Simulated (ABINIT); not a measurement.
# Ca2Sn (Fm-3m): G0W0 with ABINIT, start to end

How does a plane-wave GW calculation on Ca2Sn (Fm-3m) run from the first input to the gap?

Method: PBEsol and many-body steps on it, plane waves, in ABINIT 10.8.3.

Report form: the programs' logs are mostly left out.

### 1. The starting structure

It takes space group Fm-3m (No. 225, cubic). Conventional cell: a = 7.561 Å, b = 7.561 Å, c = 7.561 Å, α = 90.00°, β = 90.00°, γ = 90.00°. Ca has 4 Sn at 3.27 Å nearest. Nearest to Sn lie 8 Ca at 3.27 Å. Farther neighbours are not listed.

The cell and positions are those that the Materials Project relaxed with its own functionals (PBE, PBE+U or r2SCAN), kept fixed.

### 2. Ground state

This step: ABINIT 10.8.3; DFT, PBEsol, plane waves, norm-conserving pseudopotentials.

The ground-state density comes first.

Input file run.abi:

```
acell 3*1.0 Angstrom
rprim 
  0.000000000000 3.780530860000 3.780530860000
  3.780530860000 0.000000000000 3.780530860000
  3.780530860000 3.780530860000 0.000000000000
ntypat 2
znucl 20 50
natom 3
typat 1 1 2
xred 
  0.750000000000 0.750000000000 0.750000000000
  0.250000000000 0.250000000000 0.250000000000
  0.000000000000 0.000000000000 0.000000000000
pp_dirpath "pseudos"
pseudos "Ca.upf, Sn.upf"
ecut 32
ngkpt 6 6 6
nshiftk 1
shiftk 0 0 0
kptopt 1
chksymbreak 0
nband 22
occopt 1
tolvrs 1e-10
nstep 60
prtwf 0
optforces 0
optstress 0
indata_prefix "in"
outdata_prefix "out"
tmpdata_prefix "tmp"
```

Started as:

```bash
OMP_NUM_THREADS=1 mpirun -n 4 abinit run.abi > log
```

Run time: 29 s. Hardware: 4 MPI ranks of Arm Neoverse V2, shared host; peak memory 0.41 GiB; 2 min of CPU time.

Numbers from this step:

```yaml
total_energy: -4244.5748 eV
gap: 0.6313 eV
k_of_the_valence_top: 0.5, 0, 0
k_of_the_conduction_bottom: 0.5, 0.5, 0
least_direct_gap: 0.6953 eV
```

The gap is indirect, with the least direct gap 0.06 eV higher.

### 3. Empty states on the mesh, 2×2×2 mesh, 96 bands

The sums over transitions need many empty states on a uniform mesh; this step solves for them.

run.abi: that of step 2 with these lines changed.

```diff
@@ -16,3 +16,3 @@
 ecut 32
-ngkpt 6 6 6
+ngkpt 2 2 2
 nshiftk 1
@@ -21,9 +21,10 @@
 chksymbreak 0
-nband 22
-occopt 1
-tolvrs 1e-10
+iscf -2
+irdden 1
+istwfk *1
+nband 96
+nbdbuf 8
+tolwfr 1e-09
 nstep 60
-prtwf 0
-optforces 0
-optstress 0
+prtvol 0
 indata_prefix "in"
```

It took 18 s on 4 MPI ranks; peak memory 0.33 GiB.

Numbers from this step:

```yaml
gap: 0.6313 eV
k_of_the_valence_top: 0.5, 0, 0
k_of_the_conduction_bottom: 0.5, 0.5, 0
least_direct_gap: 0.6953 eV
k_points_computed: 3
lowest_point_of_the_top_converged_band_above_the_valence_top: 36.25 eV
```

On this mesh the gap is 0.631 eV.

### 4. Screening, 2×2×2 mesh, 88 bands, screening to 106.1 eV

The RPA dielectric matrix is built and inverted for each q.

This step: RPA screening on PBEsol, plane waves, norm-conserving pseudopotentials.

run.abi: that of step 3 with these lines changed.

```diff
@@ -21,10 +21,11 @@
 chksymbreak 0
-iscf -2
-irdden 1
 istwfk *1
-nband 96
-nbdbuf 8
-tolwfr 1e-09
-nstep 60
-prtvol 0
+occopt 1
+irdwfk 1
+optdriver 3
+nband 88
+ecuteps 3.9
+inclvkb 2
+awtr 1
+symchi 1
 indata_prefix "in"
```

Run time: 6.9 s. Hardware: 4 MPI ranks; peak memory 0.79 GiB; 27 s of CPU time.

Numbers from this step:

| Property | Result |
| --- | --- |
| ε∞ with local fields, on this mesh, along the program's q direction | 46.81 |
| the same without local fields | 60.39 |
| plasma frequency | 20.83 eV |
| plane waves in the screening matrix | 283 |

Local fields lower ε∞ by 22 %. On a Γ-centred mesh this coarse the value itself is usually too large, while a short band sum pulls it down.

### 5. Self-energy, 2×2×2 mesh, 88 bands, screening to 106.1 eV

The self-energy is evaluated for the states that the input lists, and the levels follow from it, in one-shot runs by the linearised quasiparticle equation.

This step: G0W0 on PBEsol, plane waves, norm-conserving pseudopotentials.

run.abi: that of step 4 with these lines changed.

```diff
@@ -24,8 +24,19 @@
 irdwfk 1
-optdriver 3
+optdriver 4
 nband 88
+gwcalctyp 0
+ecutsigx 32
+symsigma 1
+nkptgw 3
+kptgw 
+  0.5000000000 0.0000000000 0.0000000000
+  0.5000000000 0.5000000000 0.0000000000
+  0.0000000000 0.0000000000 0.0000000000
+bdgw 
+  16 19
+  16 19
+  15 20
 ecuteps 3.9
-inclvkb 2
-awtr 1
-symchi 1
+irdscr 1
+ppmodel 1
 indata_prefix "in"
```

Elapsed: 6.8 s, on 4 MPI ranks; peak memory 0.84 GiB.

Numbers from this step:

| Item | Value |
| --- | --- |
| G0W0 gap on the points computed | 1.145 eV |
| starting gap on the mesh | 0.6313 eV |
| k of the valence top | 0.5, 0, 0 |
| k of the conduction bottom | 0.5, 0.5, 0 |
| Z at the valence top | 0.772 |
| Z at the conduction bottom | 0.781 |
| least direct G0W0 gap on the computed points | 1.423 eV |

The gap on the mesh goes from 0.63 eV to 1.15 eV, a correction of +0.51 eV.

Limits: finite bands, cutoff and mesh; exchange with frozen shells missing; no spin-orbit coupling; coarse k mesh. v1 is the top filled band, c1 the lowest empty one. The levels before and after the correction (eV, zero at the valence-band top of each column):

```csv
,conduction bottom,valence top
Kohn-Sham,0.63,0.00
G0W0,1.15,0.00
```

```csv
,level,energy (eV)
Kohn-Sham,(0.5 0 0) v2-v1,0.000
Kohn-Sham,(0.5 0 0) c1-c2,2.299
Kohn-Sham,(0.5 0.5 0) v2-v1,-0.064
Kohn-Sham,(0.5 0.5 0) c1,0.631
Kohn-Sham,(0.5 0.5 0) c2,1.515
G0W0,(0.5 0 0) v2-v1,0.000
G0W0,(0.5 0 0) c1-c2,3.305
G0W0,(0.5 0.5 0) v2-v1,-0.278
G0W0,(0.5 0.5 0) c1,1.145
G0W0,(0.5 0.5 0) c2,2.444
```

### 6. Where the time went

Times are wall times on 4 MPI ranks of Arm Neoverse V2, shared host, good to a factor of about two.

```csv
step,time,share,memory (GiB)
ground state,29 s,48 %,0.41
empty states on the mesh,18 s,29 %,0.33
screening,6.9 s,11 %,0.79
self-energy,6.8 s,11 %,0.84
```

### 7. Summary of results

| Item | Value |
| --- | --- |
| PBEsol gap | 0.63 eV, indirect |
| G0W0 gap on the mesh | 1.15 eV |
| GW settings | 2×2×2 mesh, 88 bands, screening to 106.1 eV, Godby-Needs plasmon pole |
| known limits | not at the basis limit; exchange with frozen shells missing; mesh may overstate the screening; no spin-orbit coupling; coarse k mesh |

In words: G0W0 moves the gap on the mesh from 0.63 eV to 1.15 eV (+0.51 eV), with Z of 0.77 and 0.78 at the edges. Local fields lower the RPA ε∞ on this mesh from 60.39 to 46.81; a Γ-centred mesh this coarse tends to raise both, most where the direct gap is narrow, while a short band sum lowers them. The dearest step here is «ground state». Bands and cutoff are finite, so the gap is not at the basis limit. The miss can reach some tenths of an eV and take either sign; the mesh is an error of its own. The 2×2×2 mesh is coarse for this cell, which bears on the long-range parts of exchange and screening. The norm-conserving file of at least one element keeps a d shell over frozen s and p shells of the same row. Exchange with those shells is missing from the self-energy, an error of 0.3 to 0.9 eV in cases checked, whose sign depends on which edge lies on those atoms. The RPA ε∞ on this mesh reaches over 25; with a narrow direct gap a coarse mesh can overstate it, and the correction is then too small. The many-body steps are scalar-relativistic: spin-orbit coupling is not in them.

[Paths, hosts, dates, memory and timing lines, banners, echoed tables and standing remarks are left out of the program output.]

[Logs are printed without paths, hosts, clocks, repeated set-up lines and the standing remarks that a program may print on its own settings, such as how far it seeks lower states.]

[Runs of the session that timed out or met a known fault of the program may be left out.]

[Hosts, paths, dates, database ids (printed as entryN), source tags and the programs' standing remarks are cut or masked in the printed files.]

[G0W0 gaps are taken among the corrected bands and points alone; a level outside them can change the order at an edge.]

[Where the unnamed code stands beside ABINIT at settings called matched, ABINIT's density can come from a denser mesh and the files from another edition; pairs whose starting gaps differed by over 0.03 eV were left out, so agreement reads better than it is.]
